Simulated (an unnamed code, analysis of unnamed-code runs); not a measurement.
# Charge state −2 of As_F in NaF (Fm-3m), part 2 of 2

One charge state (−2) of a substitutional impurity in NaF (Fm-3m), run in a cell of 54 host atoms with 1 F taken out and 1 As put in.

unnamed code; plane-wave PAW DFT, PBEsol; relaxation and single points of a defect supercell at fixed charge in a uniform background.

So far: Starting point; Relaxation, PBEsol.

### Step 3. Levels and charges at this geometry

Level of this step: plane-wave PAW DFT, PBEsol; single point of a charged defect supercell on the structure relaxed with PBEsol; PAW set soft_1 (unnamed code).

This run also reports how far each state near the gap is spread.

File qm2.point/input.yaml:

```yaml
crystal:
  checkpoint: "../qm2.relax_smeared.run"
  host: checkpoint
total_charge: -2
basis:
  ecutwfc: 420
  xc_grid: 2
hamiltonian:
  xc: pbesol
  pseudopotentials: { kind: paw, paw: { folder: soft_1 }, xc_functional: pbe }
kpoints:
  mp_grid: { grid: [1, 1, 1] }
scf:
  occupations: { method: fermi_dirac, width: 0.01 }
  max_iter: 60
output:
  forces: true
  eigenvalues: true
  charged_corrections:
    epsilon: 1.89
    static_epsilon: 5.29
    defect_position: [0.5, 0.5, 0.5]
  eigenstates: { localisation: true }
  populations: true
  band_densities: [{ bands: [v1, v1] }, { bands: [c1, c1] }]
  write_density: true
  write_potential: true
  volumetric_format: npy
  elf: true
checkpoint:
  read: "../qm2.relax_smeared.run"
  write: "../qm2.point.run"
  compress: false
  write_wavefunctions: false
  write_every: 100000
```

Run with:

```console
$ dft run input.yaml --threads 4 --pin off --max-ram 7536MiB --backend cpu --events-out ev --progress --plain --runs-dir out
```

Numbers of over 12 decimals in the logs are rounded to 6 here.

The log of the run:

```text
[...]
crystal.checkpoint: the structure is that of <dir>, a `relax` run, at its step 6: its result, under pbesol at a charge of -2 e; 54 atoms read, 0 with a starting moment; crystal.structure_sha256 for this input is
[...]
Crystal: 54 atoms, lattice volume = 669.009 Å³
Basis set: ecut = 420 eV, 13107 PW (Γ), exchange–correlation on 144×144×144 points (8 copies of the dense FFT grid, shifted against one another)
Bands: 275, of which v1, the nominal top of the filled ones, is band 221 counted from 1 (220 counted from 0)
Symmetry: 1 space group operations
[...]
k-points: 1
[...]
SCF iter   1: F=—  HF=-65524.420357 eV  |F-HF|=—  |Δ(HF+E_count)|=         —  Δρ=1.45e-6  dr2=1.38e-8  ethr=9.90e-12  ⟨swp⟩=4.0  Hψ=665  notcnv=0
[...]
SCF iter   2: F=-65524.420357 eV  HF=-65524.420357 eV  |F-HF|=2.40e-9  |Δ(HF+E_count)|=   4.86e-9  Δρ=8.33e-7  dr2=5.68e-9  ethr=3.13e-12  ⟨swp⟩=6.0  Hψ=1245  notcnv=0
SCF 1 converged in 2 iterations: F = -65524.420357 eV  dr2 = 5.68e-9
[...]
SCF converged after 2 iterations
Free energy (F): -65524.420357 eV
[...]
Internal energy: -65524.420357 eV  (E = F + TS)
E sigma→0 (E₀):  -65524.420357 eV
Fermi energy:    7.044704 eV
[...]
--- Forces (eV/Å), atoms counted from 1 ---
  atom   1  Na    -0.00015082    -0.00026723    -0.00011367
  atom   2  F      0.00003394     0.00031292    -0.00014688
  [... 25 atoms left out ...]
  atom  28  As    -0.00045727     0.00072271    -0.00010519
  atom  29  Na     0.00024864    -0.00025962     0.00070900
  atom  30  F     -0.00061006    -0.00000530    -0.00010207
  [... 2 atoms left out ...]
  atom  33  Na     0.00018825     0.00096324    -0.00050826
  [... 1 atom left out ...]
  atom  35  Na    -0.00065495    -0.00043257    -0.00026861
  [... 4 atoms left out ...]
  atom  40  F     -0.00031301    -0.00056128    -0.00011235
  [... 4 atoms left out ...]
  atom  45  Na     0.00038863    -0.00001338     0.00019603
  atom  46  F      0.00023528     0.00004447     0.00012559
  atom  47  Na     0.00074059    -0.00037643    -0.00001768
  [... 3 atoms left out ...]
  atom  51  Na     0.00082034    -0.00071092    -0.00032383
  [... 3 atoms left out ...]
  max |Σ_I F_I| component: 4.18e-5 eV/Å
--- Charged-cell corrections in eV (Makov–Payne, q = -2.000 e, ε = 1.890 of the electrons, 5.290 with the ions) ---
[...]
E_corr1          = +5.032097  (monopole, q²α_M/2εL)
  F Makov-Payne    = n/a  (the rows are of the electrons' constant alone; dft place-levels tells what screens the charge)
[...]
--- Band table (eV) ---
[...]
--- Löwdin populations: 54 sites ---
  site symbol       q [e]
     0     Na      8.2196
     1      F      7.7459
  [... 25 atoms left out ...]
    27     As     16.6233
    28     Na      8.3189
    29      F      7.7511
  [... 2 atoms left out ...]
    32     Na      8.3189
  [... 1 atom left out ...]
    34     Na      8.3189
  [... 4 atoms left out ...]
    39      F      7.7511
  [... 4 atoms left out ...]
    44     Na      8.3189
    45      F      7.7511
    46     Na      8.3189
  [... 3 atoms left out ...]
    50     Na      8.3189
  [... 3 atoms left out ...]
  spilling = 0.002943 (of n_electrons = 442.000000)
--- Band densities, each state counted as filled ---
  window                                       electrons  max residual (eV)  cut levels
  bands: [v1, v1]                               2.000000             1.3e-9           1
  bands: [c1, c1]                               2.000000             1.8e-5           0
```

Wall time 4.2 s (4 threads of Arm Neoverse V1, shared host); peak memory 0.88 GiB; 14 s of CPU time.

States next to the filling edge at the first k-point, on the run's own zero (eigenstates.tsv). The participation number counts the atoms that a state is spread over, of 54; bands count from 0.

| spin | band | energy (eV) | occupation | participation | largest share on | share |
| --- | --- | --- | --- | --- | --- | --- |
| both | 215 | 1.282 | 2.00 | 7.2 | F12 | 0.21 |
| both | 216 | 1.282 | 2.00 | 7.4 | F26 | 0.22 |
| both | 217 | 1.282 | 2.00 | 6.8 | F34 | 0.19 |
| both | 218 | 6.737 | 2.00 | 3.2 | As28 | 0.54 |
| both | 219 | 6.737 | 2.00 | 3.2 | As28 | 0.54 |
| both | 220 | 6.737 | 2.00 | 3.2 | As28 | 0.54 |
| both | 221 | 7.341 | 0.00 | 52.5 | F6 | 0.02 |
| both | 222 | 10.103 | 0.00 | 28.5 | F20 | 0.05 |
| both | 223 | 10.152 | 0.00 | 41.8 | Na41 | 0.04 |
| both | 224 | 10.152 | 0.00 | 37.3 | F30 | 0.05 |
| both | 225 | 10.152 | 0.00 | 43.8 | Na49 | 0.04 |

Under PBEsol at the zone centre alone, the highest filled state is spread over 3 of 54 atoms, and the lowest empty one, 0.60 eV above it, is spread over 53 of 54 atoms.

Valence electrons by atom (Löwdin), nearest atoms first, with the excess over far atoms of the same element, which can also hold differences between inequivalent host sites (the log counts sites from 0):

| atom | distance from the centre (Å) | electrons | excess |
| --- | --- | --- | --- |
| As28 | 0.01 | 16.623 | - |
| Na47 | 2.51 | 8.319 | 0.100 |
| Na51 | 2.52 | 8.319 | 0.100 |
| Na45 | 2.52 | 8.319 | 0.100 |
| Na35 | 2.52 | 8.319 | 0.100 |
| Na29 | 2.52 | 8.319 | 0.100 |
| Na33 | 2.53 | 8.319 | 0.100 |
| F46 | 3.47 | 7.751 | 0.004 |

Smooth density of the highest filled band in the ac plane at fractional y = 0.500, through the centre, with atoms of F and As within 0.45 Å of it.

Values in Å⁻³, 13 rows by 16 columns, each cell a mean:
```
0.00 0.00 0.00 0.00 0.00 0.00 0.00 0.00 0.00 0.00 0.00 0.00 0.00 0.00 0.00 0.00
0.00 0.01 0.02 0.00 0.00 0.00 0.00 0.01 0.02 0.00 0.00 0.00 0.00 0.00 0.00 0.00
0.00 0.00 0.01 0.01 0.00 0.00 0.00 0.01 0.02 0.00 0.00 0.00 0.00 0.00 0.00 0.00
0.00 0.00 0.00 0.00 0.01 0.02 0.02 0.01 0.01 0.00 0.00 0.00 0.00 0.00 0.00 0.00
0.00 0.00 0.00 0.00 0.02 0.04 0.07 0.07 0.04 0.02 0.01 0.00 0.00 0.00 0.00 0.00
0.00 0.00 0.00 0.00 0.01 0.05 0.10 0.09 0.09 0.07 0.02 0.00 0.00 0.00 0.00 0.00
0.00 0.01 0.03 0.01 0.01 0.03 0.09 0.06 0.02 0.10 0.05 0.01 0.00 0.03 0.01 0.00
0.00 0.00 0.00 0.00 0.00 0.01 0.04 0.08 0.10 0.11 0.07 0.02 0.01 0.00 0.00 0.00
0.00 0.00 0.00 0.00 0.00 0.00 0.01 0.02 0.04 0.05 0.04 0.02 0.01 0.00 0.00 0.00
0.00 0.00 0.00 0.00 0.00 0.00 0.00 0.00 0.01 0.01 0.01 0.01 0.00 0.00 0.00 0.00
0.00 0.00 0.00 0.00 0.00 0.00 0.00 0.01 0.02 0.00 0.00 0.00 0.00 0.03 0.00 0.00
0.00 0.00 0.00 0.00 0.00 0.00 0.00 0.00 0.01 0.00 0.00 0.00 0.00 0.01 0.01 0.00
0.00 0.00 0.00 0.00 0.00 0.00 0.00 0.00 0.00 0.00 0.00 0.00 0.00 0.00 0.00 0.00
```
Columns run along a (9.8 Å), rows up along c (9.8 Å). Atoms in or near the plane, at fractional coordinates: F at (0.16, 0.17), F at (0.15, 0.50), F at (0.15, 0.85), F at (0.50, 0.15), As at (0.50, 0.50), F at (0.50, 0.85), F at (0.85, 0.15), F at (0.85, 0.50), F at (0.83, 0.83).

Smooth density of the lowest empty band in the ac plane at fractional y = 0.500, through the centre, with atoms of F and As within 0.45 Å of it.

Values in units of 1e-2 Å⁻³, 13 rows by 16 columns, each cell a mean:
```
 0.1  0.1  0.1  0.3  0.5  0.4  0.1  0.1  0.1  0.2  0.3  0.3  0.2  0.2  0.3  0.3
 0.2  0.5  1.5  0.2  0.3  0.4  0.1  0.9  1.2  0.1  0.3  0.2  0.4  1.2  0.2  0.3
 0.4  0.2  0.4  0.1  0.1  0.2  0.2  0.1  0.4  0.1  0.3  0.4  0.2  1.4  0.4  0.2
 0.4  0.4  0.3  0.1  0.1  0.1  0.1  0.1  0.1  0.1  0.3  0.4  0.4  0.2  0.1  0.3
 0.3  0.3  0.3  0.2  0.1  0.0  0.0  0.1  0.0  0.1  0.2  0.3  0.3  0.3  0.3  0.3
 0.1  0.2  0.3  0.1  0.1  0.0  0.3  0.5  0.4  0.1  0.1  0.1  0.1  0.3  0.1  0.2
 0.1  0.4  1.6  0.2  0.1  0.0  0.2  0.2 -0.3  0.4  0.0  0.1  0.1  1.1  1.0  0.1
 0.2  0.2  0.1  0.1  0.1  0.1  0.0  0.2  0.4  0.4  0.0  0.1  0.1  0.1  0.1  0.1
 0.3  0.3  0.3  0.4  0.4  0.3  0.2  0.1  0.0  0.0  0.0  0.1  0.2  0.3  0.4  0.4
 0.3  0.1  0.2  0.3  0.4  0.4  0.2  0.1  0.1  0.1  0.1  0.1  0.1  0.1  0.3  0.4
 0.3  0.1  1.8  0.8  0.2  0.4  0.1  0.6  0.5  0.1  0.3  0.2  0.1  0.8  0.3  0.3
 0.3  0.2  0.4  0.5  0.1  0.3  0.2  0.4  1.1  0.1  0.3  0.4  0.2  0.7  0.8  0.1
 0.2  0.3  0.3  0.3  0.3  0.3  0.3  0.2  0.1  0.1  0.3  0.4  0.4  0.3  0.1  0.1
```
Columns run along a (9.8 Å), rows up along c (9.8 Å). Atoms in or near the plane, at fractional coordinates: F at (0.16, 0.17), F at (0.15, 0.50), F at (0.15, 0.85), F at (0.50, 0.15), As at (0.50, 0.50), F at (0.50, 0.85), F at (0.85, 0.15), F at (0.85, 0.50), F at (0.83, 0.83).

Valence density in the ac plane at fractional y = 0.500, through the centre, with atoms of F and As within 0.45 Å of it. It is the smooth field of the valence electrons, not physical close to the nuclei.

Ten steps, logarithmic in the rise over the least value, from '_' (0 e/Å³) to '@' (32 e/Å³), each cell a mean:
```
____....________________....____________________________
__..--==--..__________::--==--..________..::::..________
__::==****==..________::++##**==..______..--++++--..____
__..--**##**--..______..==**##**--______..--**##**--..__
____..--++++--..________..--++++--..______..==##**==..__
________::::::..__________..::::::..________..--==--..__
________________________________________________....____
________________________________________________________
____________________..........__________________________
__..::::..__________..::::::::..__________..::::..______
__::==++++::________..::++##**--..________::==++==::____
__..==####++::______..::++@@@@**::..______::++####++::__
____::++##**--..______..--**@@##==....______::++##**--..
______::--==--..________..::====--::..________::--==::..
__________....____________....::......__________......__
______________________________......____________________
________________________________________________________
____..::::..____________....________________....________
__..--++++==::________..--==--..__________::--==--..____
____::++####==..______::++##**==..________::++##**==..__
____..--**##++::______..==**##**--________..==####**--__
______..::==--::________..--++++--..________..==++++--..
__________......__________..::::::..__________..::::::__
________________________________________________________
```
Columns run along a (9.8 Å), rows up along c (9.8 Å). Atoms in or near the plane, at fractional coordinates: F at (0.16, 0.17), F at (0.15, 0.50), F at (0.15, 0.85), F at (0.50, 0.15), As at (0.50, 0.50), F at (0.50, 0.85), F at (0.85, 0.15), F at (0.85, 0.50), F at (0.83, 0.83).

From the caveats of place-levels on the PBEsol run of this state at the zone centre alone, each cut to its opening words:

- charge −2: it parts from the run that its charge is read beside by 2 carriers, of which the mean alone is read, by its potential at epsilon 1.89, taken for that of held [...]
- charge −2: its only k-point is the zone centre, where a defect's energies can be off by tenths of an eV or more
- charge −2: its alignment with the host at atomic sites is doubtful: the cell is too small to show whether the defect's potential has decayed: take a larger one

### Step 4. What came out

- charge: −2
- total moment: none, the run has no spin polarisation
- energy gained in the first finished relaxation of this state as set up: 2.84 eV, from the randomly displaced start
- largest displacement from the ideal sites: 0.21 Å
- neighbours of As28: Na 2.52, Na 2.52, Na 2.52, Na 2.52, Na 2.52, Na 2.52 Å
- move of As28 off its site: 0.00 Å
- highest filled state at the first k-point: spread over 3 of 54 atoms
- lowest empty state at the first k-point: 0.60 eV above it, spread over 53 of 54 atoms

What this shows: At charge −2 the cell relaxes by 2.84 eV from its start (a figure that depends in part on that start) in its first finished relaxation; after the last one (PBEsol) atoms stand up to 0.21 Å from the ideal sites; at the first k-point the highest filled state is spread over 3 of 54 atoms and the lowest empty one lies 0.60 eV above it. place-levels (PBEsol) holds charge −2 at 0 μB (lowest) and 2 μB (0.59 eV over the lowest). The energy fell by 2.837 eV from the randomly displaced start; against the sites as typed, Na33 ends farthest off, by 0.21 Å, once the mean shift is taken out. Against a neutral run at the same places, place-levels reads the difference in charge as narrow (1.10 Å where it is widest against the cell, wide from 1.39 Å); the carrier so read can be that of either run. Limits: sampling at the zone centre alone can move energies of charged and open-shell states by tenths of an eV or more in cells of this size; PBEsol makes the gap too small and tends to spread out bound carriers.

[Logs are printed without paths, hosts, clocks, repeated set-up lines and the standing remarks that a program may print on its own settings, such as how far it seeks lower states.]

[Hosts, paths, dates, database ids (printed as entryN), source tags and the programs' standing remarks are cut or masked in the printed files.]

[A defect's name tells the site on which it was built; relaxed atoms can leave that site.]

[For some hosts the program warned that the k-mesh of the response run may be too coarse for force constants and the static dielectric constant; such warnings are not shown here.]
